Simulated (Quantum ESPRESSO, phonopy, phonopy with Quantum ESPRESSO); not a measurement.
# GaAs (F-43m): phonons against volume, part 2 of 2

Aim: how the vibrations of GaAs shift with volume, and the expansion that follows.

Measurements to reproduce:
- volume expansion coefficient 16.2 1e-6/K, heat capacity C_P per formula unit 46.8 J/mol/K and bulk modulus 74.8 GPa near room temperature (given in “High-Throughput Prediction of Finite-Temperature Properties using the Quasi-Harmonic Approximation”, 2016, arXiv:1603.06924)

Quantum ESPRESSO 7.5; DFT LDA, scalar-relativistic, plane waves, GBRV ultrasoft pseudopotentials.

So far. Step 13 (Phonons, k-mesh 6×6×6, supercell k mesh 3×3×3): The time given is that of the 2 pw.x runs on displaced cells behind this step, not all of which are shown. Step 14 (Ground state at this cell, V/V0 1.03): The run ends at a pressure of -2.12 GPa.

## Step 15: Forces on a displaced cell, k-mesh 6×6×6

System of this step: GaAs. Symmetry: Cm, No. 8, monoclinic system. The conventional cell has a = 13.862 Å, b = 8.003 Å, c = 8.003 Å, α = 90.00°, β = 125.26°, γ = 90.00°. Ga has 4 As at 2.43 to 2.47 Å nearest. Nearest to Ga lie 4 As at 2.45 Å. Ga has 4 As at 2.45 Å nearest. Nearest to Ga lie 4 As at 2.45 Å. Farther neighbours are not listed.

Input file disp-00001.in:

```
&CONTROL
  calculation = 'scf'
  prefix      = 'x'
  outdir      = './tmp'
  pseudo_dir  = './pseudo'
  tprnfor     = .true.
  disk_io     = 'none'
/
&SYSTEM
  ibrav       = 0
  nat         = 16
  ntyp        = 2
  ecutwfc     = 45.0
  ecutrho     = 270.0
  occupations = 'smearing'
  smearing    = 'gaussian'
  degauss     = 0.002
/
&ELECTRONS
  conv_thr         = 1.0d-11
  mixing_beta      = 0.7
  electron_maxstep = 100
/
ATOMIC_SPECIES
 Ga     69.7230  Ga.upf
 As     74.9216  As.upf
CELL_PARAMETERS angstrom
     0.000000000    5.659144718    5.659144718
     5.659144718    0.000000000    5.659144718
     5.659144718    5.659144718    0.000000000
ATOMIC_POSITIONS crystal
 Ga     0.002498988   0.000000000   0.000000000
 Ga     0.500000000   0.000000000   0.000000000
 Ga     0.000000000   0.500000000   0.000000000
 Ga     0.500000000   0.500000000   0.000000000
 Ga     0.000000000   0.000000000   0.500000000
 Ga     0.500000000   0.000000000   0.500000000
 Ga     0.000000000   0.500000000   0.500000000
 Ga     0.500000000   0.500000000   0.500000000
 As     0.125000000   0.125000000   0.125000000
 As     0.625000000   0.125000000   0.125000000
 As     0.125000000   0.625000000   0.125000000
 As     0.625000000   0.625000000   0.125000000
 As     0.125000000   0.125000000   0.625000000
 As     0.625000000   0.125000000   0.625000000
 As     0.125000000   0.625000000   0.625000000
 As     0.625000000   0.625000000   0.625000000
K_POINTS automatic
 6 6 6 0 0 0
```

Command:

```sh
OMP_NUM_THREADS=1 mpirun -n 2 pw.x -nk 2 -in disp-00001.in > disp-00001.out
```

Wall time 42 min (2 MPI ranks of Intel Xeon Platinum 8488C (Sapphire Rapids), shared host); 83 min of CPU time.

## Step 16: Phonons, k-mesh 12×12×12, supercell k mesh 6×6×6

This step: DFT LDA, scalar-relativistic, plane waves, GBRV ultrasoft pseudopotentials (phonopy with Quantum ESPRESSO 4.10.0 / 7.5).

Wall time 43 min (4 threads); 2.8 h of CPU time.

Phonopy, no LO-TO term. The phonon branches at the labelled points (cm⁻¹):

| point | branch 1 | branch 2 | branch 3 | branch 4 | branch 5 | branch 6 |
| --- | --- | --- | --- | --- | --- | --- |
| Γ | 0 | 0 | 0 | 261 | 261 | 261 |
| halfway | 55 | 55 | 131 | 254 | 254 | 259 |
| X | 77 | 77 | 214 | 230 | 243 | 243 |
| halfway | 76 | 93 | 211 | 222 | 244 | 249 |
| U | 73 | 120 | 200 | 213 | 246 | 254 |
| jump to K | 73 | 120 | 200 | 213 | 246 | 254 |
| halfway | 46 | 78 | 134 | 251 | 256 | 257 |
| Γ | 0 | 0 | 0 | 261 | 261 | 261 |
| halfway | 42 | 42 | 122 | 256 | 257 | 257 |
| L | 61 | 61 | 203 | 227 | 253 | 253 |
| halfway | 70 | 106 | 193 | 220 | 250 | 255 |
| W | 95 | 115 | 203 | 203 | 248 | 254 |
| halfway | 86 | 96 | 209 | 216 | 246 | 250 |
| X | 77 | 77 | 214 | 230 | 243 | 243 |

No mode is imaginary beyond numerical noise along the path. The highest zone-centre mode (no LO–TO term) moved by -3.6 % for a volume change of +3.0 %.

The time given is that of the 2 pw.x runs on displaced cells behind this step, not all of which are shown.

## Step 17: Self-consistent run, V/V0 0.97

This step: DFT LDA, scalar-relativistic, plane waves, GBRV ultrasoft pseudopotentials (Quantum ESPRESSO 7.5).

System of this step: GaAs. Symmetry: F-43m, No. 216, cubic system. The conventional cell has a = 5.547 Å, b = 5.547 Å, c = 5.547 Å, α = 90.00°, β = 90.00°, γ = 90.00°. Nearest to Ga lie 4 As at 2.40 Å. As has 4 Ga at 2.40 Å nearest. Farther neighbours are not listed.

Input file scf.in:

```
&CONTROL
  calculation = 'scf'
  prefix      = 'x'
  outdir      = './tmp'
  pseudo_dir  = './pseudo'
  tprnfor     = .true.
  tstress     = .true.
/
&SYSTEM
  ibrav       = 0
  nat         = 2
  ntyp        = 2
  ecutwfc     = 45.0
  ecutrho     = 270.0
  occupations = 'smearing'
  smearing    = 'gaussian'
  degauss     = 0.002
/
&ELECTRONS
  conv_thr         = 1.0d-12
  mixing_beta      = 0.7
  electron_maxstep = 100
/
ATOMIC_SPECIES
 Ga     69.7230  Ga.upf
 As     74.9216  As.upf
CELL_PARAMETERS angstrom
     0.000000000    2.773526422    2.773526422
     2.773526422    0.000000000    2.773526422
     2.773526422    2.773526422    0.000000000
ATOMIC_POSITIONS crystal
 Ga     0.000000000   0.000000000   0.000000000
 As     0.250000000   0.250000000   0.250000000
K_POINTS automatic
 12 12 12 0 0 0
```

Command:

```sh
OMP_NUM_THREADS=1 mpirun -n 4 pw.x -nk 4 -in scf.in > scf.out
```

Elapsed: 11 s, on 4 MPI ranks; 43 s of CPU time.

The run ends at a pressure of 2.43 GPa.

## Step 18: Forces on a displaced cell, k-mesh 3×3×3 (run 2)

System of this step: GaAs. Symmetry: Cm, No. 8, monoclinic system. Conventional cell: a = 13.587 Å, b = 7.845 Å, c = 7.845 Å, α = 90.00°, β = 125.26°, γ = 90.00°. Nearest to Ga lie 4 As at 2.39 to 2.42 Å. Nearest to Ga lie 4 As at 2.40 Å. Ga has 4 As at 2.40 Å nearest. Ga has 4 As at 2.40 Å nearest. Farther neighbours are not listed.

disp-00001.in: that of step 15 with these lines changed.

```diff
@@ -27,7 +27,7 @@
 CELL_PARAMETERS angstrom
-     0.000000000    5.659144718    5.659144718
-     5.659144718    0.000000000    5.659144718
-     5.659144718    5.659144718    0.000000000
+     0.000000000    5.547052844    5.547052844
+     5.547052844    0.000000000    5.547052844
+     5.547052844    5.547052844    0.000000000
 ATOMIC_POSITIONS crystal
- Ga     0.002498988   0.000000000   0.000000000
+ Ga     0.002549486   0.000000000   0.000000000
  Ga     0.500000000   0.000000000   0.000000000
@@ -48,2 +48,2 @@
 K_POINTS automatic
- 6 6 6 0 0 0
+ 3 3 3 0 0 0
```

Command:

```sh
OMP_NUM_THREADS=1 mpirun -n 2 pw.x -nk 2 -in disp-00001.in > disp-00001.out
```

It took 5 min on 2 MPI ranks.

## Step 19: Lattice dynamics at this volume, k-mesh 6×6×6, supercell k mesh 3×3×3

This step: DFT LDA, scalar-relativistic, plane waves, GBRV ultrasoft pseudopotentials (phonopy with Quantum ESPRESSO 4.10.0 / 7.5).

Elapsed: 5 min, on 4 threads.

Phonopy, no LO-TO term. Phonon branches along the path, in cm⁻¹:

| point | branch 1 | branch 2 | branch 3 | branch 4 | branch 5 | branch 6 |
| --- | --- | --- | --- | --- | --- | --- |
| Γ | 0 | 0 | 0 | 282 | 282 | 282 |
| halfway | 51 | 51 | 140 | 276 | 276 | 278 |
| X | 70 | 70 | 230 | 246 | 268 | 268 |
| halfway | 69 | 88 | 226 | 239 | 269 | 273 |
| U | 66 | 117 | 214 | 231 | 270 | 279 |
| jump to K | 66 | 117 | 214 | 231 | 270 | 279 |
| halfway | 41 | 78 | 142 | 271 | 278 | 280 |
| Γ | 0 | 0 | 0 | 282 | 282 | 282 |
| halfway | 38 | 38 | 130 | 277 | 279 | 279 |
| L | 55 | 55 | 210 | 251 | 276 | 276 |
| halfway | 64 | 105 | 203 | 240 | 274 | 280 |
| W | 92 | 112 | 218 | 220 | 273 | 279 |
| halfway | 81 | 91 | 224 | 232 | 271 | 275 |
| X | 70 | 70 | 230 | 246 | 268 | 268 |

No mode is imaginary beyond numerical noise along the path. The highest zone-centre mode (no LO–TO term) moved by +4.0 % for a volume change of -3.0 %.

The time given is that of the 2 pw.x runs on displaced cells behind this step, not all of which are shown.

## Step 20: Self-consistent run, V/V0 1.05

This step: DFT LDA, scalar-relativistic, plane waves, GBRV ultrasoft pseudopotentials (Quantum ESPRESSO 7.5).

System of this step: GaAs. The structure is cubic, space group F-43m (No. 216). The conventional cell has a = 5.696 Å, b = 5.696 Å, c = 5.696 Å, α = 90.00°, β = 90.00°, γ = 90.00°. Ga has 4 As at 2.47 Å nearest. As has 4 Ga at 2.47 Å nearest. Farther neighbours are not listed.

scf.in: that of step 17 with these lines changed.

```diff
@@ -27,5 +27,5 @@
 CELL_PARAMETERS angstrom
-     0.000000000    2.773526422    2.773526422
-     2.773526422    0.000000000    2.773526422
-     2.773526422    2.773526422    0.000000000
+     0.000000000    2.847769466    2.847769466
+     2.847769466    0.000000000    2.847769466
+     2.847769466    2.847769466    0.000000000
 ATOMIC_POSITIONS crystal
```

Command:

```sh
OMP_NUM_THREADS=1 mpirun -n 4 pw.x -nk 4 -in scf.in > scf.out
```

Run time: 14 s. Hardware: 4 MPI ranks.

The run ends at a pressure of -3.32 GPa.

## Step 21: A displaced supercell, k-mesh 6×6×6

System of this step: GaAs. Symmetry: Cm, No. 8, monoclinic system. The conventional cell has a = 13.951 Å, b = 8.055 Å, c = 8.055 Å, α = 90.00°, β = 125.26°, γ = 90.00°. Nearest to Ga lie 4 As at 2.45 to 2.48 Å. Nearest to Ga lie 4 As at 2.47 Å. Ga has 4 As at 2.47 Å nearest. Nearest to Ga lie 4 As at 2.47 Å. Farther neighbours are not listed.

disp-00001.in: that of step 18 with these lines changed.

```diff
@@ -27,7 +27,7 @@
 CELL_PARAMETERS angstrom
-     0.000000000    5.547052844    5.547052844
-     5.547052844    0.000000000    5.547052844
-     5.547052844    5.547052844    0.000000000
+     0.000000000    5.695538932    5.695538932
+     5.695538932    0.000000000    5.695538932
+     5.695538932    5.695538932    0.000000000
 ATOMIC_POSITIONS crystal
- Ga     0.002549486   0.000000000   0.000000000
+ Ga     0.002483020   0.000000000   0.000000000
  Ga     0.500000000   0.000000000   0.000000000
@@ -48,2 +48,2 @@
 K_POINTS automatic
- 3 3 3 0 0 0
+ 6 6 6 0 0 0
```

Command:

```sh
OMP_NUM_THREADS=1 mpirun -n 2 pw.x -nk 2 -in disp-00001.in > disp-00001.out
```

It took 38 min on 2 MPI ranks.

## Step 22: Phonons, k-mesh 12×12×12, supercell k mesh 6×6×6 (run 2)

This step: DFT LDA, scalar-relativistic, plane waves, GBRV ultrasoft pseudopotentials (phonopy with Quantum ESPRESSO 4.10.0 / 7.5).

The job ended after 38 min (4 threads).

No mode is imaginary beyond numerical noise along the path. The highest zone-centre mode (no LO–TO term) moved by -5.9 % for a volume change of +5.0 %.

The time given is that of the 2 pw.x runs on displaced cells behind this step, not all of which are shown.

## Step 23: Mode Grüneisen parameters

This step: DFT LDA, scalar-relativistic, plane waves, GBRV ultrasoft pseudopotentials (phonopy 4.10.0).

This step gave:

```yaml
share_of_modes_with_a_negative_grueneisen_parameter: 0.333
```

Mean Grüneisen, by row:

| T (K) | heat-capacity-weighted mean | root mean square |
| --- | --- | --- |
| 50 | -0.739 | 1.271 |
| 100 | 0.053 | 1.26 |
| 200 | 0.403 | 1.282 |
| 300 | 0.473 | 1.288 |
| 500 | 0.509 | 1.291 |
| 800 | 0.521 | 1.292 |

The mean mode Grueneisen parameter by wavenumber:

| wavenumber (cm⁻¹) | mean mode Grueneisen parameter |
| --- | --- |
| 4 | - |
| 14 | -1.75 |
| 23 | -1.52 |
| 32 | -1.42 |
| 41 | -1.5 |
| 50 | -1.48 |
| 59 | -1.55 |
| 68 | -1.26 |
| 77 | -0.951 |
| 86 | -0.449 |
| 95 | -0.303 |
| 104 | -0.276 |
| 113 | -0.0455 |
| 122 | -0.021 |
| 131 | 1.05 |
| 140 | 1.03 |
| 149 | 1.03 |
| 158 | 1.03 |
| 167 | 0.994 |
| 176 | 1.02 |
| 186 | 1 |
| 195 | 0.973 |
| 204 | 1.01 |
| 213 | 1.16 |
| 222 | 1.31 |
| 231 | 1.37 |
| 240 | 1.36 |
| 249 | 1.32 |
| 258 | 1.48 |
| 267 | 1.42 |

Volume series, by row:

| V/V0 | V (Å³/atom) | pressure (GPa) | E - E0 (meV/atom) | gap (eV) | zero-point energy (meV/atom) | lowest on the path (cm⁻¹) | highest at Gamma without the LO-TO term (cm⁻¹) |
| --- | --- | --- | --- | --- | --- | --- | --- |
| 0.97 | 21.34 | 2.433 | 6.635 | 0.725 | 35.05 | 0 | 282 |
| 0.985 | 21.67 | 1.145 | 2.041 | 0.606 | 34.49 | 0 | 276.7 |
| 1 | 22 | -0.037 | 0 | 0.49 | 33.96 | 0 | 271.2 |
| 1.015 | 22.32 | -1.123 | 0.267 | 0.378 | 33.43 | 0 | 266.3 |
| 1.03 | 22.65 | -2.121 | 2.729 | 0.268 | 32.9 | 0 | 261.3 |
| 1.05 | 23.09 | -3.324 | 9.114 | 0.126 | 32.2 | 0 | 255.1 |

Table of optical frequency at Gamma without the LO-TO term, mode 4 by V/V0:

| V/V0 | optical frequency at Gamma without the LO-TO term, mode 4 (cm⁻¹) |
| --- | --- |
| 0.9700 | 282 |
| 0.9850 | 277 |
| 1.0000 | 271 |
| 1.0150 | 266 |
| 1.0300 | 261 |
| 1.0500 | 255 |

Grüneisen at points, by row:

| point | branch | frequency (cm⁻¹) | mode Grüneisen parameter |
| --- | --- | --- | --- |
| Γ | 4 | 271.2 | 1.28 |
| X | 1 | 73.8 | -1.54 |
| X | 3 | 222 | 1.16 |
| X | 4 | 237.5 | 1.13 |
| X | 5 | 255.8 | 1.59 |
| U | 1 | 69.6 | -1.69 |
| U | 2 | 118.4 | -0.32 |
| U | 3 | 206.6 | 1.1 |
| U | 4 | 222.1 | 1.34 |
| U | 5 | 258 | 1.54 |
| U | 6 | 266.6 | 1.54 |
| K | 1 | 69.6 | -1.69 |
| K | 2 | 118.4 | -0.32 |
| K | 3 | 206.6 | 1.1 |
| K | 4 | 222.1 | 1.34 |
| K | 5 | 258 | 1.54 |
| K | 6 | 266.6 | 1.54 |
| L | 1 | 58.1 | -1.89 |
| L | 3 | 206.3 | 0.63 |
| L | 4 | 238.6 | 1.66 |
| L | 5 | 264 | 1.43 |
| W | 1 | 93.9 | -0.53 |
| W | 2 | 113.7 | -0.54 |
| W | 3 | 210.6 | 1.14 |
| W | 4 | 210.9 | 1.31 |
| W | 5 | 260.2 | 1.59 |
| W | 6 | 266.1 | 1.54 |

## Step 24: Free-energy fit

This step gave:

```yaml
volume_expansion_coefficient_at_300_k: 12.62 1e-6/K
isothermal_bulk_modulus_at_300_k: 70.94 GPa
c_p_at_300_k: 23.24 J/mol-atom/K
grueneisen_parameter_at_300_k: 0.517
```

Table of energy (each curve on its own zero) by volume; values in meV/atom:

| volume (Å³/atom) | static | F at 0 K | F at 300 K | F at 900 K |
| --- | --- | --- | --- | --- |
| 21.335 | 6.64 | 8.02 | 8.57 | 11.7 |
| 21.665 | 2.04 | 2.86 | 3.22 | 5.13 |
| 21.995 | 0 | 0.29 | 0.52 | 1.43 |
| 22.325 | 0.27 | 0.02 | 0 | -0.38 |
| 22.655 | 2.73 | 1.95 | 1.64 | -0.12 |
| 23.095 | 9.11 | 7.65 | 6.83 | 3.05 |

Phonopy-qha, vinet fit of F(V) at each temperature; no electronic free energy. Qha vinet, by row:

| T (K) | fitted volume (Å³/atom) | alpha_V (1e-6/K) | B_T (GPa) | C_P (J/mol-atom/K) | Grueneisen |
| --- | --- | --- | --- | --- | --- |
| 100 | 22.19 | 1.57 | 72.92 | 14.53 | 0.1049 |
| 150 | 22.2 | 6.86 | 72.49 | 19.02 | 0.3497 |
| 200 | 22.2 | 9.82 | 72 | 21.29 | 0.445 |
| 250 | 22.22 | 11.53 | 71.48 | 22.52 | 0.4911 |
| 300 | 22.23 | 12.62 | 70.94 | 23.24 | 0.5173 |
| 350 | 22.24 | 13.38 | 70.38 | 23.7 | 0.5342 |
| 400 | 22.26 | 13.96 | 69.8 | 24.01 | 0.5462 |
| 450 | 22.28 | 14.44 | 69.21 | 24.23 | 0.5554 |
| 500 | 22.29 | 14.84 | 68.59 | 24.39 | 0.5629 |
| 550 | 22.31 | 15.21 | 67.96 | 24.52 | 0.5694 |
| 600 | 22.33 | 15.56 | 67.32 | 24.62 | 0.5752 |
| 650 | 22.34 | 15.89 | 66.65 | 24.7 | 0.5806 |
| 700 | 22.36 | 16.22 | 65.96 | 24.77 | 0.5858 |
| 750 | 22.38 | 16.55 | 65.26 | 24.83 | 0.5907 |
| 800 | 22.4 | 16.89 | 64.54 | 24.89 | 0.5956 |
| 850 | 22.42 | 17.23 | 63.8 | 24.93 | 0.6004 |

The volume expansion coefficient, phonopy-qha, Vinet by temperature:

temperature (K), volume expansion coefficient, phonopy-qha, Vinet (1e-6/K) and a bar from the least value:
```
       75       -1.8 
      100        1.6 #####
      125        4.6 ##########
      150        6.9 ##############
      175        8.6 ################
      200        9.8 ##################
      225       10.8 ####################
      250       11.5 #####################
      275       12.1 ######################
      300       12.6 #######################
      325       13.0 #######################
      350       13.4 ########################
      375       13.7 ########################
      400       14.0 #########################
      425       14.2 #########################
      450       14.4 #########################
      475       14.7 ##########################
      500       14.8 ##########################
      525       15.0 ##########################
      550       15.2 ###########################
      575       15.4 ###########################
      600       15.6 ###########################
      625       15.7 ###########################
      650       15.9 ############################
      675       16.1 ############################
      700       16.2 ############################
      725       16.4 ############################
      750       16.6 #############################
      775       16.7 #############################
      800       16.9 #############################
      825       17.1 #############################
      850       17.2 ##############################
      875       17.4 ##############################
```

The fit gives a volume expansion of 12.6 × 10⁻⁶/K at 300 K.

## Step 25: Results

```
volume expansion coefficient at 300 K  : 12.62 1e-6/K
isothermal bulk modulus at 300 K       : 70.94 GPa
C_P at 300 K                           : 23.24 J/mol-atom/K
Grüneisen parameter at 300 K           : 0.517
mean mode Grüneisen parameter at 300 K : 0.473
```

What this shows: Near room temperature GaAs expands by 12.6 × 10⁻⁶/K in volume by LDA, with C_P = 23.2 J/(mol K) per mole of atoms and B_T = 70.9 GPa. The q-mesh is coarse, and the expansion can converge slowly with it. C_P at room temperature is 93 % of the classical 3R an atom. A measured volume expansion coefficient near room temperature is 16.2 1e-6/K (arXiv:1603.06924); the calculated 12.6 1e-6/K differs by -22 %. A measured bulk modulus near room temperature is 74.8 GPa (arXiv:1603.06924); the calculated 70.9 GPa differs by -5 %. The table does not say whether its value is isothermal or adiabatic. A measured heat capacity per formula unit near room temperature is 46.8 J/mol/K (arXiv:1603.06924); the calculated 46.5 J/mol/K differs by -1 %. The heat-capacity-weighted Grüneisen parameter goes from -0.739 at 50 K to 0.521 at 800 K; 33 % of the modes stiffen on expansion. Weighting γ by the density of states and each mode's heat capacity at 300 K, the lowest third of the frequency range (cuts at 90 and 180 cm⁻¹) pulls the cell inward, while the rest pushes it outward. Among the labelled points γ is largest for branch 4 at L (239 cm⁻¹, 1.7) and most negative for branch 1 at L (58.1 cm⁻¹, -1.9). The supercell is small: only its own wavevectors are exact, and branches between them are interpolated and can be misplaced.

[Logs are printed without paths, hosts, clocks, repeated set-up lines and the standing remarks that a program may print on its own settings, such as how far it seeks lower states.]

[Hosts, paths, dates, database ids (printed as entryN), source tags and the programs' standing remarks are cut or masked in the printed files.]

[A step with changed settings may run another functional than the one named; its input shows which.]

[Pressures of single members of a volume series are the stress at the run's cutoff; with an incomplete basis they can lie off −dE/dV of the same runs, and they are not shown converged.]
